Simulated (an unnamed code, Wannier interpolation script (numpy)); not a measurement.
**YTl: Hall response under strain**

How sensitive is the Hall response of YTl to the lattice?

Calculated with the unnamed code; PBE, plane waves, spinors with spin–orbit coupling; Wannier interpolation.

**1. The structure**

The structure is cubic, space group Pm-3m (No. 221). The conventional cell has a = 3.751 Å, b = 3.751 Å, c = 3.751 Å, α = 90.00°, β = 90.00°, γ = 90.00°. Y has 8 Tl at 3.25 Å nearest. Nearest to Tl lie 8 Y at 3.25 Å. Farther neighbours are not listed.

The cell is taken from the Crystallography Open Database. 

**2. Self-consistent run, the unnamed code**

Without spin–orbit coupling the spin Hall conductivity of a non-magnetic crystal vanishes, so the run uses two-component states. It also sets the energy scale for the windows of the Wannier step. A path through the zone is solved too, as a test for the model.

File input.yaml:

```yaml
crystal:
  lattice:
    - [3.751, 0.0, 0.0]
    - [0.0, 3.751, 0.0]
    - [0.0, 0.0, 3.751]
  atoms:
    - { symbol: "Y", position: [0.5, 0.5, 0.5] }
    - { symbol: Tl, position: [0.0, 0.0, 0.0] }
kpoints:
  mp_grid: { grid: [6, 6, 6] }
  band_path:
    path:
      - [0.0, 0.0, 0.0]
      - [0.0, 0.5, 0.0]
      - [0.5, 0.5, 0.0]
      - [0.0, 0.0, 0.0]
      - [0.5, 0.5, 0.5]
      - [0.0, 0.5, 0.0]
    npoints: 15
scf:
  occupations: { method: fermi_dirac, width: 0.05 }
  n_extra_bands: 22
  max_iter: 120
hamiltonian:
  xc: pbe
magnetization:
  noncollinear: true
  spin_orbit: true
output:
  write_bands: true
  eigenvalues: true
checkpoint:
  write: ck
```

Started as:

```
dft run input.yaml --threads 2 --pin off --max-ram 5120MiB --backend cpu --events-out ev --progress --plain --runs-dir out
```

Numbers of over 12 decimals in the logs are rounded to 6 here.

Output:

```text
scf.n_extra_bands = 22 over 24 filled bands (N_el = 24.0): the run solves 46 bands
Engine: dft, aarch64-unknown-linux-gnu
Pseudopotentials: kind: paw_fr
Pseudopotential: Y, paw_fr, valence charge 11, recommended cutoff 420 eV (normal), Y.paw#standard-fr
Pseudopotential: Tl, paw_fr, valence charge 13, recommended cutoff 420 eV (normal), Tl.paw#standard-fr
Functional definition: PBE
[...]
k-point 0: bands = [... 20 lower, 11.9631, 11.9631, 11.9631, 11.9631, 14.0370, 14.0370, 15.5571, 15.5571, ... 18 higher]
  k-point 1: bands = [... 20 lower, 11.3203, 11.3203, 11.9919, 11.9919, 13.4961, 13.4961, 14.1958, 14.1958, ... 18 higher]
  k-point 2: bands = [... 20 lower, 9.2749, 9.2749, 12.0532, 12.0532, 12.7734, 12.7734, 13.2236, 13.2236, ... 18 higher]
  k-point 19: bands = [... 20 lower, 9.0439, 9.0439, 9.8126, 9.8126, 9.8126, 9.8126, 16.2830, 16.2830, ... 18 higher]
[key lines of the parts left out:]
SCF converged after 7 iterations
Magnetization: |M| = 0.0000 μB,  M = (+0.0000, +0.0000, +0.0000) μB
Free energy (F): -15330.198847 eV
Fermi energy:    12.053216 eV
```

Run time: 16 s. Hardware: 2 threads of Arm Neoverse V1, shared host; peak memory 0.47 GiB.

Numbers from this step:

- Fermi energy: 12.05 eV

The run, held to time reversal, converged; its Fermi energy lies at 12.05 eV on this program's zero.

**3. Wannier functions**

Hall sums need up to millions of k-points, far too many to solve directly. Wannier functions carry the Hamiltonian from a coarse mesh to any point. States in the frozen window are kept exactly on the mesh, and the wide outer window gives the s and p orbitals states to project on.

Trial orbitals: Y 5s, Y 5p, Y 4d, Tl 6s and Tl 6p (26 spinor functions). The windows are counted from the Fermi energy of the run before: outer to 28.1 eV above it, frozen to 3.0 eV.

input.yaml, the sections that differ from step 2:

```yaml
kpoints:
  mp_grid: { grid: [6, 6, 6] }
checkpoint:
  read: ck
output:
  wannier:
    kmesh: [4, 4, 4]
    projections:
      - { species: "Y", l: s, shell: 5 }
      - { species: "Y", l: p, shell: 5 }
      - { species: "Y", l: d, shell: 4 }
      - { species: Tl, l: s, shell: 6 }
      - { species: Tl, l: p, shell: 6 }
    seedname: w
    disentanglement: { window: [2.99, 40.12], frozen_window: [2.99, 15.05] }
# crystal, scf, hamiltonian, magnetization: as in step 2
```

Output:

```text
Y: the file doesn't list 5p, so it is added from the neutral free atom; the dataset's partial waves leave at most 1.2e-3 of an orbital's norm unspanned inside its sphere
[...]
Crystal: 2 atoms, lattice volume = 52.777 Å³
Basis set: ecut = 420 eV, 1021 PW (Γ)
Bands: 46, of which v1, the nominal top of the filled ones, is band 24 counted from 1 (23 counted from 0)
[...]
k-point 0: bands = [... 20 lower, 11.9631, 11.9631, 11.9631, 11.9631, 14.0370, 14.0370, 15.5572, 15.5572, ... 18 higher]
  k-point 1: bands = [... 20 lower, 11.3203, 11.3203, 11.9919, 11.9919, 13.4961, 13.4961, 14.1959, 14.1959, ... 18 higher]
  k-point 2: bands = [... 20 lower, 9.2749, 9.2749, 12.0532, 12.0532, 12.7734, 12.7734, 13.2236, 13.2236, ... 18 higher]
  k-point 19: bands = [... 20 lower, 9.0440, 9.0440, 9.8126, 9.8126, 9.8126, 9.8126, 16.2830, 16.2830, ... 18 higher]
[key lines of the parts left out:]
SCF converged after 3 iterations
Magnetization: |M| = 0.0000 μB,  M = (+0.0000, +0.0000, +0.0000) μB
Free energy (F): -15330.198847 eV
Fermi energy:    12.053238 eV
```

Run time: 28 s. Hardware: 2 threads; peak memory 0.65 GiB; 53 s of CPU time.

The run warns that some states missed the solver's threshold; the test on the path below shows whether that reached the model.

The run wrote the overlaps, projections and energies for the next step.

**4. Interpolation on dense meshes**

Now the model is summed over the zone. Several meshes show the convergence; the finer ones use the symmetry of the state to skip equivalent points.

A script picks the subspace from the projections, lowers the spread by a short descent, and takes spin and orbital operators from the orthonormalised projections. Pairs of states closer than 0.02 eV are damped in the spin and orbital sums (the key broadening serves the optics alone). Meshes are rounded to multiples of the Wannier mesh, and the results are averaged over the point group, which imposes its zeros and equalities. The tops of the windows are set anew from the energies on the Wannier mesh. The key l_leaves_out drops the listed p shells from the orbital operator. 

File berry.in:

```
seed = w
model = projections
fermi_energy = 12.05322
temperature = 100
threads = 2
electrons = 6
meshes = 28 28 28  56 56 56  84 84 84
reduce_mesh = true
outer_window = 2.99 39.97
frozen_window = 2.99 15.05
subspace_iterations = 15
spread_steps = 150
start = atomic
l_leaves_out = 2  # p shells of the metals
broadening = 0.05
bands_file = bands.tsv
path = 0 0 0  0 0.5 0  0.5 0.5 0  0 0 0  0.5 0.5 0.5  0 0.5 0
check_window = 1.5
```

Started as:

```
python berry.py berry.in
```

Output:

```text
Wannier interpolation of Berry-phase quantities

 bands 82, functions 26, k-points 64 (4 4 4), neighbours 6
 states in the outer window: 56 to 62; frozen: 8 to 12
 subspace: Omega_I = 34.8729 A^2 after 15 iterations; least singular value of the projections 1.01e-01; spread descent 29 steps; share on the trial orbitals 0.9834
 total spread 56.6009 A^2
   n      centre (A)                     spread (A^2)
   1    1.8755    1.8755    1.8755     2.4221
   2    1.8755    1.8755    1.8755     2.4221
   3    1.8755    1.8755    1.8755     2.9998
   4    1.8755    1.8755    1.8755     2.9998
   5    1.8755    1.8755    1.8755     2.9993
   6    1.8755    1.8755    1.8755     2.9993
[...]
sums are averaged over 96 operations of the point group (48 with time reversal)
 Fermi level of the model for 6 electrons at 100 K: 12.0770 eV (+24 meV from the typed one)

 bands on the path within 1.5 eV of the Fermi level: miss against the run's own, r.m.s. 19.8 meV, largest 75 meV (704 levels)
 model ready after 7 s

 anomalous Hall conductivity at the Fermi level (S/cm)
   mesh            T = 0: yz          zx          xy    |  T: yz          zx          xy       seconds   points summed
   28   28   28          0.0         0.0         0.0  |         0.0         0.0         0.0      14.1     21952
   56   56   56          0.0         0.0         0.0  |         0.0         0.0         0.0       5.3      7680
   84   84   84          0.0         0.0         0.0  |         0.0         0.0         0.0      13.0     18304
 mesh 28 28 28: spin Hall z:xy x:yz y:zx      36.3      36.3      36.3; orbital    2165.8    2165.8    2165.8; Nernst   0.000   0.000   0.000
 mesh 56 56 56: spin Hall z:xy x:yz y:zx      37.7      37.7      37.7; orbital    2167.0    2167.0    2167.0; Nernst   0.000   0.000   0.000
 mesh 84 84 84: spin Hall z:xy x:yz y:zx      36.1      36.1      36.1; orbital    2166.3    2166.3    2166.3; Nernst   0.000   0.000   0.000
 largest part removed by the averaging on the shifted mesh 28 28 28 (noise of model and mesh): ahc 0, shc 1, ohc 9

 at the Fermi level, T = 100 K: states below 5.999, density of states 1.572 /eV a cell
[...]
plasma energies xx yy zz (eV):    3.599    3.599    3.599
[...]
spin Hall conductivity ((hbar/e) S/cm); rows current, columns field
   x         0.0        0.0        0.0
             0.0        0.0       36.1
             0.0      -36.1        0.0
   y         0.0        0.0      -36.1
             0.0        0.0        0.0
            36.1        0.0        0.0
   z         0.0       36.1        0.0
           -36.1        0.0        0.0
             0.0        0.0        0.0
 orbital (atom-centred) Hall conductivity ((hbar/e) S/cm); rows current, columns field
   x         0.0        0.0        0.0
             0.0        0.0     2166.3
             0.0    -2166.3        0.0
   y         0.0        0.0    -2166.3
             0.0        0.0        0.0
          2166.3        0.0        0.0
   z         0.0     2166.3        0.0
         -2166.3        0.0        0.0
             0.0        0.0        0.0
[...]
done after 39 s
```

The job ended after 40 s (2 threads; peak memory 0.25 GiB).

Counting electrons on the dense mesh moves the Fermi energy by +24 meV from the typed one; the mesh and smearing of the self-consistent run and the miss of the model all enter. All sums of the script use the moved value.

The model follows the run's bands within 1.5 eV of the Fermi energy to 20 meV r.m.s. and 75 meV at worst, inside the 50 and 400 meV that were set as limits.

On the meshes from coarse to fine the spin Hall component z:xy at 100 K reads 36, 38 and 36 (hbar/e) S/cm. The last step changes it by about 4 %.

T = 100 K, mesh [84, 84, 84]. The spin Hall conductivity, z:xy = x:yz = y:zx by shift of the Fermi energy, zero at the neutral filling:

```tsv
shift of the Fermi energy (eV)	spin Hall conductivity, z:xy = x:yz = y:zx ((hbar/e) S/cm)
-1.50	-58.3
-1.40	-5
-1.30	76.3
-1.20	155
-1.10	177
-1.00	188
-0.90	190
-0.80	188
-0.65	160
-0.55	122
-0.45	61
-0.35	-23.6
-0.25	-110
-0.15	-126
-0.05	4.3
0.00	36.1
0.05	66
0.15	124
0.25	169
0.35	74.2
0.45	-17.4
0.55	-96.2
0.65	-168
0.80	-278
0.90	-589
1.00	-583
1.10	-68.9
1.20	111
1.30	170
1.40	20.3
1.50	-59.3
```

**5. Self-consistent run, the unnamed code**

The cell is changed (volume strain +0.030, counted from the unstrained cell), and the chain is run anew.

The cell differs from the one that the last finished run ended in (a 3.751 → 3.788 Å, b 3.751 → 3.788 Å, c 3.751 → 3.788 Å).

input.yaml, the sections that differ from step 3:

```yaml
crystal:
  lattice:
    - [3.78814103, 0.0, 0.0]
    - [0.0, 3.78814103, 0.0]
    - [0.0, 0.0, 3.78814103]
  atoms:
    - { symbol: "Y", position: [0.5, 0.5, 0.5] }
    - { symbol: Tl, position: [0.0, 0.0, 0.0] }
kpoints:
  mp_grid: { grid: [6, 6, 6] }
  band_path:
    path:
      - [0.0, 0.0, 0.0]
      - [0.0, 0.5, 0.0]
      - [0.5, 0.5, 0.0]
      - [0.0, 0.0, 0.0]
      - [0.5, 0.5, 0.5]
      - [0.0, 0.5, 0.0]
    npoints: 15
output:
  write_bands: true
  eigenvalues: true
checkpoint:
  write: ck
# scf, hamiltonian, magnetization: as in step 3
```

Started as:

```
dft run input.yaml --threads 2 --pin off --max-ram 5120MiB --backend cpu --events-out ev --progress --plain --runs-dir out
```

Output:

```text
[...]
Crystal: 2 atoms, lattice volume = 54.360 Å³
Basis set: ecut = 420 eV, 1045 PW (Γ)
Bands: 46, of which v1, the nominal top of the filled ones, is band 24 counted from 1 (23 counted from 0)
Symmetry: 48 space group operations + 48 with time reversal
[...]
k-points: 20 of 216
Projection manifold: j_resolved (fully-relativistic pseudo-atomic orbitals)
[...]
k-point 0: bands = [... 20 lower, 11.5469, 11.5469, 11.5469, 11.5469, 13.5600, 13.5600, 15.0097, 15.0097, ... 18 higher]
  k-point 1: bands = [... 20 lower, 10.9015, 10.9015, 11.5795, 11.5795, 13.0338, 13.0338, 13.7143, 13.7143, ... 18 higher]
  k-point 2: bands = [... 20 lower, 8.8887, 8.8887, 11.6489, 11.6489, 12.3408, 12.3408, 12.7787, 12.7787, ... 18 higher]
  k-point 19: bands = [... 20 lower, 8.7302, 8.7302, 9.4767, 9.4767, 9.4767, 9.4767, 15.6994, 15.6994, ... 18 higher]
[key lines of the parts left out:]
SCF converged after 7 iterations
Magnetization: |M| = 0.0000 μB,  M = (+0.0000, +0.0000, +0.0000) μB
Free energy (F): -15330.209189 eV
Fermi energy:    11.616258 eV
```

It took 16 s on 2 threads; peak memory 0.47 GiB.

This step gave:

| Property | Result |
| --- | --- |
| Fermi energy | 11.62 eV |

The run, held to time reversal, converged; its Fermi energy lies at 11.62 eV on this program's zero.

**6. Wannier functions**

The Wannier step is made anew for this run.

Trial orbitals: Y 5s, Y 5p, Y 4d, Tl 6s and Tl 6p (26 spinor functions). The windows are counted from the Fermi energy of the run before: outer to 27.5 eV above it, frozen to 3.0 eV.

input.yaml, the sections that differ from step 5:

```yaml
kpoints:
  mp_grid: { grid: [6, 6, 6] }
checkpoint:
  read: ck
output:
  wannier:
    kmesh: [4, 4, 4]
    projections:
      - { species: "Y", l: s, shell: 5 }
      - { species: "Y", l: p, shell: 5 }
      - { species: "Y", l: d, shell: 4 }
      - { species: Tl, l: s, shell: 6 }
      - { species: Tl, l: p, shell: 6 }
    seedname: w
    disentanglement: { window: [2.71, 39.14], frozen_window: [2.71, 14.62] }
# crystal, scf, hamiltonian, magnetization: as in step 5
```

Output:

```text
[...]
Crystal: 2 atoms, lattice volume = 54.360 Å³
Basis set: ecut = 420 eV, 1045 PW (Γ)
Bands: 46, of which v1, the nominal top of the filled ones, is band 24 counted from 1 (23 counted from 0)
Symmetry: 48 space group operations + 48 with time reversal
[...]
k-points: 20 of 216
Projection manifold: j_resolved (fully-relativistic pseudo-atomic orbitals)
[...]
k-point 0: bands = [... 20 lower, 11.5469, 11.5469, 11.5469, 11.5469, 13.5600, 13.5600, 15.0097, 15.0097, ... 18 higher]
  k-point 1: bands = [... 20 lower, 10.9015, 10.9015, 11.5795, 11.5795, 13.0339, 13.0339, 13.7144, 13.7144, ... 18 higher]
  k-point 2: bands = [... 20 lower, 8.8887, 8.8887, 11.6489, 11.6489, 12.3408, 12.3408, 12.7787, 12.7787, ... 18 higher]
  k-point 19: bands = [... 20 lower, 8.7302, 8.7302, 9.4767, 9.4767, 9.4767, 9.4767, 15.6994, 15.6994, ... 18 higher]
[key lines of the parts left out:]
SCF converged after 3 iterations
Magnetization: |M| = 0.0000 μB,  M = (+0.0000, +0.0000, +0.0000) μB
Free energy (F): -15330.209189 eV
Fermi energy:    11.616276 eV
```

Wall time 29 s (2 threads); peak memory 0.66 GiB; 55 s of CPU time.

The run warns that some states missed the solver's threshold; the test on the path below shows whether that reached the model.

The run wrote the overlaps, projections and energies for the next step.

**7. Sums over the zone**

The script again builds its own model from the overlaps and sums it.

File berry.in:

```
seed = w
model = projections
fermi_energy = 11.61626
temperature = 100
threads = 2
electrons = 6
meshes = 24 24 24  56 56 56  84 84 84
reduce_mesh = true
outer_window = 2.71 39.03
frozen_window = 2.71 14.62
subspace_iterations = 15
spread_steps = 150
start = atomic
l_leaves_out = 2  # p shells of the metals
broadening = 0.1
bands_file = bands.tsv
path = 0 0 0  0 0.5 0  0.5 0.5 0  0 0 0  0.5 0.5 0.5  0 0.5 0
check_window = 1.5
```

Started as:

```
python berry.py berry.in
```

Output:

```text
Wannier interpolation of Berry-phase quantities

 bands 82, functions 26, k-points 64 (4 4 4), neighbours 6
 states in the outer window: 54 to 62; frozen: 8 to 14
 subspace: Omega_I = 35.1224 A^2 after 15 iterations; least singular value of the projections 1.08e-01; spread descent 40 steps; share on the trial orbitals 0.9839
 total spread 57.2039 A^2
   n      centre (A)                     spread (A^2)
   1    1.8941    1.8941    1.8941     2.4396
   2    1.8941    1.8941    1.8941     2.4396
   3    1.8941    1.8941    1.8941     3.0307
   4    1.8941    1.8941    1.8941     3.0307
   5    1.8941    1.8941    1.8941     3.0301
   6    1.8941    1.8941    1.8941     3.0301
[...]
sums are averaged over 96 operations of the point group (48 with time reversal)
 Fermi level of the model for 6 electrons at 100 K: 11.6542 eV (+38 meV from the typed one)

 bands on the path within 1.5 eV of the Fermi level: miss against the run's own, r.m.s. 18.8 meV, largest 72 meV (728 levels)
 model ready after 7 s

 anomalous Hall conductivity at the Fermi level (S/cm)
   mesh            T = 0: yz          zx          xy    |  T: yz          zx          xy       seconds   points summed
   24   24   24          0.0         0.0         0.0  |         0.0         0.0         0.0       9.6     13824
   56   56   56          0.0         0.0         0.0  |         0.0         0.0         0.0       5.5      7680
   84   84   84          0.0         0.0         0.0  |         0.0         0.0         0.0      12.6     18304
 mesh 24 24 24: spin Hall z:xy x:yz y:zx      50.4      50.4      50.4; orbital    2099.6    2099.6    2099.6; Nernst   0.000   0.000   0.000
 mesh 56 56 56: spin Hall z:xy x:yz y:zx      50.5      50.5      50.5; orbital    2104.1    2104.1    2104.1; Nernst   0.000   0.000   0.000
 mesh 84 84 84: spin Hall z:xy x:yz y:zx      52.0      52.0      52.0; orbital    2104.3    2104.3    2104.3; Nernst   0.000   0.000   0.000
 largest part removed by the averaging on the shifted mesh 24 24 24 (noise of model and mesh): ahc 0, shc 2, ohc 7

 at the Fermi level, T = 100 K: states below 6.000, density of states 1.567 /eV a cell
[...]
plasma energies xx yy zz (eV):    3.956    3.956    3.956
[...]
spin Hall conductivity ((hbar/e) S/cm); rows current, columns field
   x         0.0        0.0        0.0
             0.0        0.0       52.0
             0.0      -52.0        0.0
   y         0.0        0.0      -52.0
             0.0        0.0        0.0
            52.0        0.0        0.0
   z         0.0       52.0        0.0
           -52.0        0.0        0.0
             0.0        0.0        0.0
 orbital (atom-centred) Hall conductivity ((hbar/e) S/cm); rows current, columns field
   x         0.0        0.0        0.0
             0.0        0.0     2104.3
             0.0    -2104.3        0.0
   y         0.0        0.0    -2104.3
             0.0        0.0        0.0
          2104.3        0.0        0.0
   z         0.0     2104.3        0.0
         -2104.3        0.0        0.0
             0.0        0.0        0.0
[...]
done after 35 s
```

It took 35 s on 2 threads; peak memory 0.25 GiB; 65 s of CPU time.

Counting electrons on the dense mesh moves the Fermi energy by +38 meV from the typed one; the mesh and smearing of the self-consistent run and the miss of the model all enter. All sums of the script use the moved value.

The model follows the run's bands within 1.5 eV of the Fermi energy to 19 meV r.m.s. and 72 meV at worst, inside the 50 and 400 meV that were set as limits.

On the meshes from coarse to fine the spin Hall component z:xy at 100 K reads 50, 50 and 52 (hbar/e) S/cm. The last step changes it by about 3 %, so at the Fermi energy the sum has settled for this model.

**8. SCF on spinors, the unnamed code**

The cell is changed (axial strain +0.040, counted from the unstrained cell), and the chain is run anew.

The cell differs from the one that the last finished run ended in (a 3.788 → 3.678 Å, b 3.788 → 3.678 Å, c 3.788 → 3.901 Å).

input.yaml, the sections that differ from step 6:

```yaml
crystal:
  lattice:
    - [3.67815811, 0.0, 0.0]
    - [0.0, 3.67815811, 0.0]
    - [0.0, 0.0, 3.90104]
  atoms:
    - { symbol: "Y", position: [0.5, 0.5, 0.5] }
    - { symbol: Tl, position: [0.0, 0.0, 0.0] }
kpoints:
  mp_grid: { grid: [6, 6, 6] }
  band_path:
    path:
      - [0.0, 0.0, 0.0]
      - [0.0, 0.5, 0.0]
      - [0.5, 0.5, 0.0]
      - [0.0, 0.0, 0.0]
      - [0.0, 0.0, 0.5]
      - [0.0, 0.5, 0.5]
    npoints: 15
output:
  write_bands: true
  eigenvalues: true
checkpoint:
  write: ck
# scf, hamiltonian, magnetization: as in step 6
```

Started as:

```
dft run input.yaml --threads 2 --pin off --max-ram 5120MiB --backend cpu --events-out ev --progress --plain --runs-dir out
```

Output:

```text
[...]
Crystal: 2 atoms, lattice volume = 52.777 Å³
Basis set: ecut = 420 eV, 1029 PW (Γ)
Bands: 46, of which v1, the nominal top of the filled ones, is band 24 counted from 1 (23 counted from 0)
Symmetry: 16 space group operations + 16 with time reversal
[...]
k-points: 40 of 216
Projection manifold: j_resolved (fully-relativistic pseudo-atomic orbitals)
[...]
k-point 0: bands = [... 20 lower, 11.9387, 11.9387, 11.9504, 11.9504, 13.8751, 13.8751, 15.4777, 15.4777, ... 18 higher]
  k-point 1: bands = [... 20 lower, 11.0415, 11.0415, 11.9590, 11.9590, 13.6144, 13.6144, 14.3359, 14.3359, ... 18 higher]
  k-point 2: bands = [... 20 lower, 9.0477, 9.0477, 11.9769, 11.9769, 12.9788, 12.9788, 13.4355, 13.4355, ... 18 higher]
  k-point 39: bands = [... 20 lower, 9.0524, 9.0524, 9.8143, 9.8143, 9.8253, 9.8253, 16.2891, 16.2891, ... 18 higher]
[key lines of the parts left out:]
SCF converged after 8 iterations
Magnetization: |M| = 0.0000 μB,  M = (+0.0000, +0.0000, +0.0000) μB
Free energy (F): -15330.202216 eV
Fermi energy:    12.061967 eV
```

Run time: 19 s. Hardware: 2 threads; peak memory 0.5 GiB.

This step gave:

```
Fermi energy : 12.06 eV
```

The run, held to time reversal, converged; its Fermi energy lies at 12.06 eV on this program's zero.

[end of part 1 of 2]

[Logs and program files are shortened in this print: banners, set-up blocks, solver, clock and traceback lines can be left out without a mark of their own.]

[Logs are printed without paths, hosts, clocks, repeated set-up lines and the standing remarks that a program may print on its own settings, such as how far it seeks lower states.]

[Hosts, paths, dates, database ids (printed as entryN), source tags and the programs' standing remarks are cut or masked in the printed files.]

[Where a cell is said to come from a database of computed structures, the database is the Materials Project.]

[Lattice constants of own cells that a recipe calls measured were typed without a cited source.]
